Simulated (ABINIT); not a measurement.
# Quasiparticle gap of CaS (Oldhamite) in ABINIT, part 3 of 3

How does a plane-wave GW calculation on CaS (Oldhamite) run from the first input to the gap?

ABINIT 10.8.3; PBE and many-body steps on it, plane waves. Known limits of the many-body steps: not at the basis limit; coarse k mesh.

So far. Step 4 (Empty states on the mesh, 4×4×4 mesh, 268 bands): On this mesh the gap is 2.353 eV. Step 5 (Screening, 4×4×4 mesh, 260 bands, screening to 244.9 eV): Local fields lower ε∞ by 15 %. On a Γ-centred mesh this coarse the value itself is usually too large, while a short band sum pulls it down.

The database entry behind the starting cell differs from later determinations by our own check (0.1 to 0.3 % short, probably kX units), so it need not match the best structure at ambient conditions.

## 6. Self-energy, 4×4×4 mesh, 260 bands, screening to 244.9 eV

The self-energy is evaluated for the states that the input lists, and the levels follow from it, in one-shot runs by the linearised quasiparticle equation.

This step: G0W0 on PBE, plane waves, norm-conserving pseudopotentials.

Input file run.abi:

```
acell 3*1.0 Angstrom
rprim 
  -0.000000000000 2.843000000000 2.843000000000
  2.843000000000 -0.000000000000 2.843000000000
  2.843000000000 2.843000000000 -0.000000000000
ntypat 2
znucl 20 16
natom 2
typat 1 2
xred 
  0.000000000000 0.000000000000 0.000000000000
  0.500000000000 0.500000000000 0.500000000000
pp_dirpath "pseudos"
pseudos "Ca.upf, S.upf"
ecut 28
ngkpt 4 4 4
nshiftk 1
shiftk 0 0 0
kptopt 1
chksymbreak 0
istwfk *1
occopt 1
irdwfk 1
optdriver 4
nband 260
gwcalctyp 0
ecutsigx 28
symsigma 1
nkptgw 8
kptgw 
  0.0000000000 0.0000000000 0.0000000000
  0.2500000000 0.0000000000 0.0000000000
  0.5000000000 0.0000000000 0.0000000000
  0.2500000000 0.2500000000 0.0000000000
  0.5000000000 0.2500000000 0.0000000000
  -0.2500000000 0.2500000000 0.0000000000
  0.5000000000 0.5000000000 0.0000000000
  -0.2500000000 0.5000000000 0.2500000000
bdgw 
  6 14
  6 14
  6 14
  6 14
  6 14
  6 14
  6 14
  6 14
ecuteps 9
irdscr 1
ppmodel 1
indata_prefix "in"
outdata_prefix "out"
tmpdata_prefix "tmp"
```

On the command line:

```bash
$ OMP_NUM_THREADS=1 mpirun -n 8 abinit run.abi > log
```

Numbers of over 12 decimals in the logs are rounded to 6 here.

Output:

```text
.Version 10.8.3 of ABINIT. v10.8.2 released Aug 2026.

 Symmetries : space group Fm -3 m (#225); Bravais cF (face-center cubic)
[... echo of the input left out ...]
== DATASET  1 ==================================================================
-   mpi_nproc: 8, omp_nthreads: 1 (-1 if OMP is not activated)

--- !DatasetInfo
iteration_state: {dtset: 1, }
dimensions: {natom: 2, nkpt: 8, mband: 260, nsppol: 1, nspinor: 1, nspden: 1, mpw: 2209, }
cutoff_energies: {ecut:  28.0, pawecutdg:  -1.0, }
electrons: {nelect:   1.60000000E+01, charge:   0.00000000E+00, occopt:   1.00000000E+00, tsmear:   1.00000000E-02, }

 SIGMA: Calculation of the GW corrections

 Based on a program developped by R.W. Godby, V. Olevano, G. Onida, and L. Reining.
 Incorporated in ABINIT by V. Olevano, G.-M. Rignanese, and M. Torrent.
.Using double precision arithmetic ; gwpc =  8

[... cell and pseudopotentials left out ...]
--------------------------------------------------------------------------------

 ==== K-mesh for the wavefunctions ====
 Number of points in the irreducible wedge :     8
[... list of points left out ...]
 Together with 48 symmetry operations and time-reversal symmetry
 yields    64 points in the full Brillouin Zone.

 ==== Q-mesh for screening function ====
 Number of points in the irreducible wedge :     8
[... list of points left out ...]
 Together with 48 symmetry operations and time-reversal symmetry
 yields    64 points in the full Brillouin Zone.

 vcoul_init : cutoff-mode = AUXILIARY_FUNCTION
 q-points for optical limit:   1
     1)      0.000010    0.000020    0.000030
 setmesh: FFT mesh size selected  =    40x   40x   40
          total number of points  =        64000

 Number of electrons calculated from density =   16.0000; Expected =   16.0000
 average of density, n =  0.051590
 r_s =    1.6664
 omega_plasma =   21.9097 [eV]

 === KS Band Gaps ===
  >>>> For spin  1
   Minimum direct gap =   3.1624 [eV], located at k-point      :   0.5000  0.5000  0.0000
   Fundamental gap    =   2.3533 [eV], Top of valence bands at :   0.0000  0.0000  0.0000
                                       Bottom of conduction at :   0.5000  0.5000  0.0000
 SIGMA fundamental parameters:
 PLASMON POLE MODEL  1
 number of plane-waves for SigmaX                 2133
 number of plane-waves for SigmaC and W            411
 number of plane-waves for wavefunctions          2133
 number of bands                                   260
 number of independent spin polarizations            1
 number of spinorial components                      1
 number of k-points in IBZ                           8
 number of q-points in IBZ                           8
 number of symmetry operations                      48
 number of k-points in BZ                           64
 number of q-points in BZ                           64
 number of frequencies for dSigma/dE                 9
 frequency step for dSigma/dE [eV]                0.25
 number of omega for Sigma on real axis              0
 max omega for Sigma on real axis  [eV]           0.00
 zcut for avoiding poles [eV]                     0.10

 EPSILON^-1 parameters (SCR file):
 dimension of the eps^-1 matrix on file            411
 dimension of the eps^-1 matrix used               411
 number of plane-waves for wavefunctions          2133
 number of bands                                   260
 number of q-points in IBZ                           8
 number of frequencies                               2
 number of real frequencies                          1
 number of imag frequencies                          1

 matrix elements of self-energy operator (all in [eV])

 Perturbative Calculation

--- !SelfEnergy_ee
iteration_state: {dtset: 1, }
kpoint     : [   0.000,    0.000,    0.000, ]
spin       : 1
KS_gap     :    4.163
QP_gap     :    6.555
Delta_QP_KS:    2.392
data: !SigmaeeData |
     Band     E0 <VxcDFT>   SigX SigC(E0)      Z dSigC/dE  Sig(E)    E-E0       E
        6   4.216 -13.125 -16.180   1.513   0.782  -0.279 -14.330  -1.206   3.010
        7   4.216 -13.125 -16.180   1.513   0.782  -0.279 -14.330  -1.206   3.010
        8   4.216 -13.125 -16.180   1.513   0.782  -0.279 -14.330  -1.206   3.010
        9   8.379 -12.199  -6.191  -4.540   0.809  -0.237 -11.012   1.187   9.565
       10   8.379 -12.199  -6.191  -4.540   0.809  -0.237 -11.012   1.187   9.565
       11   8.379 -12.199  -6.191  -4.540   0.809  -0.237 -11.012   1.187   9.565
       12   8.398  -9.412  -4.955  -4.167   0.815  -0.226  -9.176   0.236   8.634
       13   8.971 -13.954  -7.693  -4.490   0.806  -0.240 -12.526   1.428  10.399
       14   8.971 -13.954  -7.693  -4.490   0.806  -0.240 -12.526   1.428  10.399

--- !SelfEnergy_ee
iteration_state: {dtset: 1, }
kpoint     : [   0.250,    0.000,    0.000, ]
spin       : 1
KS_gap     :    4.959
QP_gap     :    6.944
Delta_QP_KS:    1.984
data: !SigmaeeData |
     Band     E0 <VxcDFT>   SigX SigC(E0)      Z dSigC/dE  Sig(E)    E-E0       E
        6   2.389 -11.719 -15.219   1.871   0.778  -0.285 -12.986  -1.267   1.122
[...]
--- !SelfEnergy_ee
iteration_state: {dtset: 1, }
kpoint     : [   0.500,    0.000,    0.000, ]
spin       : 1
KS_gap     :    6.385
QP_gap     :    7.776
Delta_QP_KS:    1.391
data: !SigmaeeData |
     Band     E0 <VxcDFT>   SigX SigC(E0)      Z dSigC/dE  Sig(E)    E-E0       E
[...]
--- !SelfEnergy_ee
iteration_state: {dtset: 1, }
kpoint     : [   0.250,    0.250,    0.000, ]
spin       : 1
KS_gap     :    3.639
QP_gap     :    5.736
Delta_QP_KS:    2.097
data: !SigmaeeData |
     Band     E0 <VxcDFT>   SigX SigC(E0)      Z dSigC/dE  Sig(E)    E-E0       E
[...]
--- !SelfEnergy_ee
iteration_state: {dtset: 1, }
kpoint     : [   0.500,    0.250,    0.000, ]
spin       : 1
KS_gap     :    4.809
QP_gap     :    6.889
Delta_QP_KS:    2.079
data: !SigmaeeData |
     Band     E0 <VxcDFT>   SigX SigC(E0)      Z dSigC/dE  Sig(E)    E-E0       E
[...]
--- !SelfEnergy_ee
iteration_state: {dtset: 1, }
kpoint     : [  -0.250,    0.250,    0.000, ]
spin       : 1
KS_gap     :    6.237
QP_gap     :    8.454
Delta_QP_KS:    2.218
data: !SigmaeeData |
     Band     E0 <VxcDFT>   SigX SigC(E0)      Z dSigC/dE  Sig(E)    E-E0       E
[...]
--- !SelfEnergy_ee
iteration_state: {dtset: 1, }
kpoint     : [   0.500,    0.500,    0.000, ]
spin       : 1
KS_gap     :    3.162
QP_gap     :    5.168
Delta_QP_KS:    2.006
data: !SigmaeeData |
     Band     E0 <VxcDFT>   SigX SigC(E0)      Z dSigC/dE  Sig(E)    E-E0       E
[...]
--- !SelfEnergy_ee
iteration_state: {dtset: 1, }
kpoint     : [  -0.250,    0.500,    0.250, ]
spin       : 1
KS_gap     :    6.381
QP_gap     :    8.715
Delta_QP_KS:    2.334
data: !SigmaeeData |
     Band     E0 <VxcDFT>   SigX SigC(E0)      Z dSigC/dE  Sig(E)    E-E0       E
[...]
10   9.043 -12.414  -6.434  -4.624   0.802  -0.247 -11.327   1.086  10.130
       11  10.221 -13.195  -6.963  -4.695   0.805  -0.242 -11.957   1.237  11.459
       12  10.650 -15.786  -8.300  -5.209   0.793  -0.260 -13.979   1.806  12.457
       13  11.018 -16.015  -7.788  -5.625   0.790  -0.266 -13.959   2.055  13.073
       14  13.562 -14.277  -7.214  -5.504   0.783  -0.277 -13.056   1.221  14.784

 New Fermi energy :        1.892759E-01 Ha ,    5.150460E+00 eV

 === QP Band Gaps ===
  >>>> For spin  1
   Minimum direct gap =   5.1682 [eV], located at k-point      :   0.5000  0.5000  0.0000
   Fundamental gap    =   4.2808 [eV], Top of valence bands at :   0.0000  0.0000  0.0000
                                       Bottom of conduction at :   0.5000  0.5000  0.0000

== END DATASET(S) ==============================================================
================================================================================

 -outvars: echo values of variables after computation  --------
           etotal      0.0000000000E+00
            nband         260
             nkpt           8
          spgroup         225
 [... the other variables as echoed above ...]

 Calculation completed.
```

It took 11 min on 8 MPI ranks of Arm Neoverse N1, shared host; peak memory 2.5 GiB; 1.5 h of CPU time.

Numbers from this step:

| Property | Result |
| --- | --- |
| G0W0 gap on the mesh | 4.281 eV |
| starting gap on the mesh | 2.353 eV |
| k of the valence top | 0, 0, 0 |
| k of the conduction bottom | 0.5, 0.5, 0 |
| Z at the valence top | 0.782 |
| Z at the conduction bottom | 0.818 |
| least direct G0W0 gap on the computed points | 5.168 eV |

The gap on the mesh goes from 2.35 eV to 4.28 eV, a correction of +1.93 eV.

Limits: finite bands, cutoff and mesh; coarse k mesh. v1 is the top filled band, c1 the lowest empty one. The levels before and after the correction (eV, zero at the valence-band top of each column):

```tsv
	conduction bottom	valence top
Kohn-Sham	2.35	0.00
G0W0	4.28	0.00
```

```tsv
	level	energy (eV)
Kohn-Sham	Γ v3-v1	0.000
Kohn-Sham	Γ c1-c3	4.163
Kohn-Sham	Γ c4	4.183
Kohn-Sham	(0.5 0.5 0) v3	-2.285
Kohn-Sham	(0.5 0.5 0) v2-v1	-0.809
Kohn-Sham	(0.5 0.5 0) c1	2.353
Kohn-Sham	(0.5 0.5 0) c2	5.600
Kohn-Sham	(0.5 0.5 0) c3	6.046
Kohn-Sham	(0.5 0.5 0) c4	6.786
G0W0	Γ v3-v1	0.000
G0W0	Γ c1-c3	6.555
G0W0	Γ c4	5.624
G0W0	(0.5 0.5 0) v3	-2.476
G0W0	(0.5 0.5 0) v2-v1	-0.887
G0W0	(0.5 0.5 0) c1	4.281
G0W0	(0.5 0.5 0) c2	8.481
G0W0	(0.5 0.5 0) c3	7.704
G0W0	(0.5 0.5 0) c4	9.846
```

## 7. Where the time went

Times are wall times on 8 MPI ranks of Arm Neoverse N1, shared host, good to a factor of about two.

```tsv
step	time	share	memory (GiB)
ground state	6.5 s	1 %	0.54
bands along the symmetry lines	9.7 s	1 %	0.49
empty states on the mesh	22 s	3 %	2.6
screening	1.7 min	13 %	1.9
self-energy	11 min	83 %	2.5
```

## 8. Outcome

* PBE gap: 2.35 eV, indirect
* G0W0 gap on the mesh: 4.28 eV
* GW settings: 4×4×4 mesh, 260 bands, screening to 244.9 eV, Godby-Needs plasmon pole
* known limits: not at the basis limit; coarse k mesh

**Reading.** G0W0 moves the gap on the mesh from 2.35 eV to 4.28 eV (+1.93 eV), with Z of 0.78 and 0.82 at the edges. Local fields lower the RPA ε∞ on this mesh from 5.91 to 5.04; a Γ-centred mesh this coarse tends to raise both, most where the direct gap is narrow, while a short band sum lowers them. The dearest step here is «self-energy». Bands and cutoff are finite, so the gap is not at the basis limit. The miss can reach some tenths of an eV and take either sign; the mesh is an error of its own. The 4×4×4 mesh is coarse for this cell, which bears on the long-range parts of exchange and screening.

[Paths, hosts, dates, memory and timing lines, banners, echoed tables and standing remarks are left out of the program output.]

[Logs are printed without paths, hosts, clocks, repeated set-up lines and the standing remarks that a program may print on its own settings, such as how far it seeks lower states.]

[Runs of the session that timed out or met a known fault of the program may be left out.]

[Hosts, paths, dates, database ids (printed as entryN), source tags and the programs' standing remarks are cut or masked in the printed files.]

[G0W0 gaps are taken among the corrected bands and points alone; a level outside them can change the order at an edge.]

[Where the unnamed code stands beside ABINIT at settings called matched, ABINIT's density can come from a denser mesh and the files from another edition; pairs whose starting gaps differed by over 0.03 eV were left out, so agreement reads better than it is.]
